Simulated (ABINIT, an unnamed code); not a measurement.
# Converging GW for H (Cmce) in ABINIT, part 2 of 2

Wanted: a converged G0W0 gap of H (Cmce), or an estimate of the limit.

ABINIT 10.8.3.22 (patched build); PBEsol and many-body steps on it, plane waves. Known limits of the many-body steps: not at the basis limit; coarse k mesh.

So far. Step 3 (Screening, 4×4×2 mesh, 13 bands, screening to 62.6 eV): Local fields lower ε∞ by 7 %. On a Γ-centred mesh this coarse the value itself is usually too large, while a short band sum pulls it down. Step 4 (13 bands, 62.6 eV): The gap on the mesh goes from 9.15 eV to 14.92 eV, a correction of +5.78 eV.

### Step 6. 38 bands, 114.3 eV

This step: G0W0 on PBEsol, plane waves, norm-conserving pseudopotentials.

Input file run.abi:

```
acell 3*1.0 Angstrom
rprim 
  2.623481379900 -2.566904816800 0.000000000000
  2.623481379900 2.566904816800 0.000000000000
  0.000000000000 0.000000000000 4.141818000000
ntypat 1
znucl 1
natom 4
typat 1 1 1 1
xred 
  0.953295630000 0.046704370000 0.068508890000
  0.453295630000 0.546704370000 0.431491110000
  0.546704370000 0.453295630000 0.568508890000
  0.046704370000 0.953295630000 0.931491110000
pp_dirpath "pseudos"
pseudos "H.upf"
ecut 32
ngkpt 4 4 2
nshiftk 1
shiftk 0 0 0
kptopt 1
chksymbreak 0
istwfk *1
occopt 1
irdwfk 1
optdriver 4
nband 38
gwcalctyp 0
ecutsigx 32
symsigma 1
nkptgw 2
kptgw 
  0.0000000000 0.0000000000 0.0000000000
  0.5000000000 0.0000000000 0.5000000000
bdgw 
  1 4
  1 4
ecuteps 4.2
irdscr 1
ppmodel 1
indata_prefix "in"
outdata_prefix "out"
tmpdata_prefix "tmp"
```

The run is started by

```bash
$ abinit run.abi > log
```

Numbers of over 12 decimals in the logs are rounded to 6 here.

The log of the run:

```text
.Version 10.8.3.22 of ABINIT. v10.8.2 released Aug 2026.

 Symmetries : space group Cm c a (# 64); Bravais oC (1-face-center ortho.)
[... echo of the input left out ...]
== DATASET  1 ==================================================================
-   mpi_nproc: 1, omp_nthreads: -1 (-1 if OMP is not activated)

--- !DatasetInfo
iteration_state: {dtset: 1, }
dimensions: {natom: 4, nkpt: 14, mband: 38, nsppol: 1, nspinor: 1, nspden: 1, mpw: 3296, }
cutoff_energies: {ecut:  32.0, pawecutdg:  -1.0, }
electrons: {nelect:   4.00000000E+00, charge:   0.00000000E+00, occopt:   1.00000000E+00, tsmear:   1.00000000E-02, }

 SIGMA: Calculation of the GW corrections

 Based on a program developped by R.W. Godby, V. Olevano, G. Onida, and L. Reining.
 Incorporated in ABINIT by V. Olevano, G.-M. Rignanese, and M. Torrent.
.Using double precision arithmetic ; gwpc =  8

[... cell and pseudopotentials left out ...]
--------------------------------------------------------------------------------

 ==== K-mesh for the wavefunctions ====
 Number of points in the irreducible wedge :    14
[... list of points left out ...]
 Together with  8 symmetry operations and time-reversal symmetry
 yields    32 points in the full Brillouin Zone.

 ==== Q-mesh for screening function ====
 Number of points in the irreducible wedge :    14
[... list of points left out ...]
 Together with  8 symmetry operations and time-reversal symmetry
 yields    32 points in the full Brillouin Zone.

 vcoul_init : cutoff-mode = AUXILIARY_FUNCTION
 q-points for optical limit:   1
     1)      0.000010    0.000020    0.000030
 setmesh: FFT mesh size selected  =    36x   36x   40
          total number of points  =        51840

 Number of electrons calculated from density =    4.0000; Expected =    4.0000
[...]
number of omega for Sigma on real axis              0
 max omega for Sigma on real axis  [eV]           0.00
 zcut for avoiding poles [eV]                     0.10

 EPSILON^-1 parameters (SCR file):
 dimension of the eps^-1 matrix on file            155
 dimension of the eps^-1 matrix used               155
 number of plane-waves for wavefunctions          3251
 number of bands                                    38
 number of q-points in IBZ                          14
 number of frequencies                               2
 number of real frequencies                          1
 number of imag frequencies                          1

 matrix elements of self-energy operator (all in [eV])

 Perturbative Calculation

--- !SelfEnergy_ee
iteration_state: {dtset: 1, }
kpoint     : [   0.000,    0.000,    0.000, ]
spin       : 1
KS_gap     :   11.299
QP_gap     :   17.658
Delta_QP_KS:    6.359
data: !SigmaeeData |
     Band     E0 <VxcDFT>   SigX SigC(E0)      Z dSigC/dE  Sig(E)    E-E0       E
        1 -10.164 -10.554 -16.615   1.232   0.858  -0.166 -14.696  -4.142 -14.306
        2  -8.345 -12.528 -18.089   1.156   0.861  -0.161 -16.321  -3.793 -12.139
        3   2.953  -6.473  -2.230  -1.430   0.912  -0.096  -3.907   2.566   5.519
[...]
--- !SelfEnergy_ee
iteration_state: {dtset: 1, }
kpoint     : [   0.500,    0.000,    0.500, ]
spin       : 1
KS_gap     :    9.771
QP_gap     :   15.660
Delta_QP_KS:    5.888
data: !SigmaeeData |
     Band     E0 <VxcDFT>   SigX SigC(E0)      Z dSigC/dE  Sig(E)    E-E0       E
[...]
3   0.802  -5.191  -1.695  -1.366   0.921  -0.086  -3.230   1.961   2.763
        4   0.802  -5.191  -1.695  -1.366   0.921  -0.086  -3.230   1.961   2.763

== END DATASET(S) ==============================================================
================================================================================

 -outvars: echo values of variables after computation  --------
           etotal      0.0000000000E+00
            nband          38
             nkpt          14
          spgroup          64
 [... the other variables as echoed above ...]

 Calculation completed.
```

This step gave:

| Quantity | Value |
| --- | --- |
| G0W0 gap on the points computed | 14.90 eV |
| starting gap on the mesh | 9.148 eV |
| k of the valence top | 0, 0, 0 |
| k of the conduction bottom | 0.5, 0, 0.5 |
| Z at the valence top | 0.861 |
| Z at the conduction bottom | 0.921 |
| least direct G0W0 gap on the computed points | 15.66 eV |

Against G0W0 in ABINIT (4×4×2 mesh, 13 bands, screening to 62.6 eV, Godby-Needs plasmon pole), the gap moves by −0.022 eV.

### Step 7. Screening, 4×4×2 mesh, 92 bands, screening to 176.9 eV

This step: RPA screening on PBEsol, plane waves, norm-conserving pseudopotentials.

run.abi, as its differences from that of step 6:

```diff
@@ -25,17 +25,8 @@
 irdwfk 1
-optdriver 4
-nband 38
-gwcalctyp 0
-ecutsigx 32
-symsigma 1
-nkptgw 2
-kptgw 
-  0.0000000000 0.0000000000 0.0000000000
-  0.5000000000 0.0000000000 0.5000000000
-bdgw 
-  1 4
-  1 4
-ecuteps 4.2
-irdscr 1
-ppmodel 1
+optdriver 3
+nband 92
+ecuteps 6.5
+inclvkb 2
+awtr 1
+symchi 1
 indata_prefix "in"
```

The run is started by

```bash
$ abinit run.abi > log
```

The log of the run:

```text
.Version 10.8.3.22 of ABINIT. v10.8.2 released Aug 2026.

 Symmetries : space group Cm c a (# 64); Bravais oC (1-face-center ortho.)
[... echo of the input left out ...]
== DATASET  1 ==================================================================
-   mpi_nproc: 1, omp_nthreads: -1 (-1 if OMP is not activated)

--- !DatasetInfo
iteration_state: {dtset: 1, }
dimensions: {natom: 4, nkpt: 14, mband: 92, nsppol: 1, nspinor: 1, nspden: 1, mpw: 3296, }
cutoff_energies: {ecut:  32.0, pawecutdg:  -1.0, }
[...]
--------------------------------------------------------------------------------
[... chi0 elements left out ...]
 For q-point:  0.000010 0.000020 0.000030
  dielectric constant =   1.3815
  dielectric constant without local fields =   1.5020

  Average fulfillment of the sum rule on Im[epsilon] for q-point    1 :     90.20  [%]
[... wings left out ...]
  q-point number  2        q = ( 0.250000, 0.000000, 0.000000) [r.l.u.]
--------------------------------------------------------------------------------
[... chi0 elements left out ...]
  Average fulfillment of the sum rule on Im[epsilon] for q-point    2 :     95.56  [%]

 [... 12 further q-points ...]
```

This step gave:

```
ε∞ with local fields, on this mesh, along the program's q direction : 1.381
the same without local fields                                       : 1.502
plasma frequency                                                    : 9.943 eV
plane waves in the screening matrix                                 : 277
```

### Step 8. 92 bands, 176.9 eV

This step: G0W0 on PBEsol, plane waves, norm-conserving pseudopotentials.

run.abi, as its differences from that of step 7:

```diff
@@ -25,8 +25,17 @@
 irdwfk 1
-optdriver 3
+optdriver 4
 nband 92
+gwcalctyp 0
+ecutsigx 32
+symsigma 1
+nkptgw 2
+kptgw 
+  0.0000000000 0.0000000000 0.0000000000
+  0.5000000000 0.0000000000 0.5000000000
+bdgw 
+  1 4
+  1 4
 ecuteps 6.5
-inclvkb 2
-awtr 1
-symchi 1
+irdscr 1
+ppmodel 1
 indata_prefix "in"
```

The run is started by

```bash
$ abinit run.abi > log
```

The log of the run:

```text
.Version 10.8.3.22 of ABINIT. v10.8.2 released Aug 2026.

 Symmetries : space group Cm c a (# 64); Bravais oC (1-face-center ortho.)
[... echo of the input left out ...]
== DATASET  1 ==================================================================
-   mpi_nproc: 1, omp_nthreads: -1 (-1 if OMP is not activated)

--- !DatasetInfo
iteration_state: {dtset: 1, }
dimensions: {natom: 4, nkpt: 14, mband: 92, nsppol: 1, nspinor: 1, nspden: 1, mpw: 3296, }
cutoff_energies: {ecut:  32.0, pawecutdg:  -1.0, }
[...]
Band     E0 <VxcDFT>   SigX SigC(E0)      Z dSigC/dE  Sig(E)    E-E0       E
[...]
3   0.802  -5.191  -1.695  -1.458   0.919  -0.088  -3.317   1.874   2.676
        4   0.802  -5.191  -1.695  -1.458   0.919  -0.088  -3.317   1.874   2.676

== END DATASET(S) ==============================================================
================================================================================

 -outvars: echo values of variables after computation  --------
           etotal      0.0000000000E+00
            nband          92
             nkpt          14
          spgroup          64
 [... the other variables as echoed above ...]

 Calculation completed.
```

This step gave:

| Property | Result |
| --- | --- |
| G0W0 gap on the points computed | 15.06 eV |
| starting gap on the mesh | 9.148 eV |
| k of the valence top | 0, 0, 0 |
| k of the conduction bottom | 0.5, 0, 0.5 |
| least direct G0W0 gap on the computed points | 15.80 eV |

Against G0W0 in ABINIT (4×4×2 mesh, 38 bands, screening to 114.3 eV, Godby-Needs plasmon pole), the gap moves by +0.159 eV.

### Step 9. Side by side

| run | mesh | bands | screening cutoff (eV) | DFT gap (eV) | gap on the mesh (eV) | direct (eV) | ε∞ used |
| --- | --- | --- | --- | --- | --- | --- | --- |
| 13 bands, 62.6 eV | 4×4×2 | 13 | 62.6 | 9.148 | 14.924 | 15.690 | 1.38 |
| 38 bands, 114.3 eV | 4×4×2 | 38 | 114.3 | 9.148 | 14.902 | 15.659 | 1.38 |
| 92 bands, 176.9 eV | 4×4×2 | 92 | 176.9 | 9.148 | 15.061 | 15.798 | 1.38 |

### Step 10. What came out

```json
{"13 bands, 62.6 eV": "14.924 eV", "38 bands, 114.3 eV": "14.902 eV", "92 bands, 176.9 eV": "15.061 eV", "known limits": "not at the basis limit; coarse k mesh"}
```

From the first rung to the last the gap moves by +0.14 eV. The gap turns back along the series, so no limit is drawn from it. In the G0W0 runs levels were corrected at 2 k points alone, so a gap called «on the mesh» is the least over those, and an edge elsewhere would be missed. The 4×4×2 mesh is coarse for this cell, which bears on the long-range parts of exchange and screening.

[Paths, hosts, dates, memory and timing lines, banners, echoed tables and standing remarks are left out of the program output.]

[Logs are printed without paths, hosts, clocks, repeated set-up lines and the standing remarks that a program may print on its own settings, such as how far it seeks lower states.]

[Runs of the session that timed out or met a known fault of the program may be left out.]

[Hosts, paths, dates, database ids (printed as entryN), source tags and the programs' standing remarks are cut or masked in the printed files.]

[G0W0 gaps are taken among the corrected bands and points alone; a level outside them can change the order at an edge.]

[Where the unnamed code stands beside ABINIT at settings called matched, ABINIT's density can come from a denser mesh and the files from another edition; pairs whose starting gaps differed by over 0.03 eV were left out, so agreement reads better than it is.]
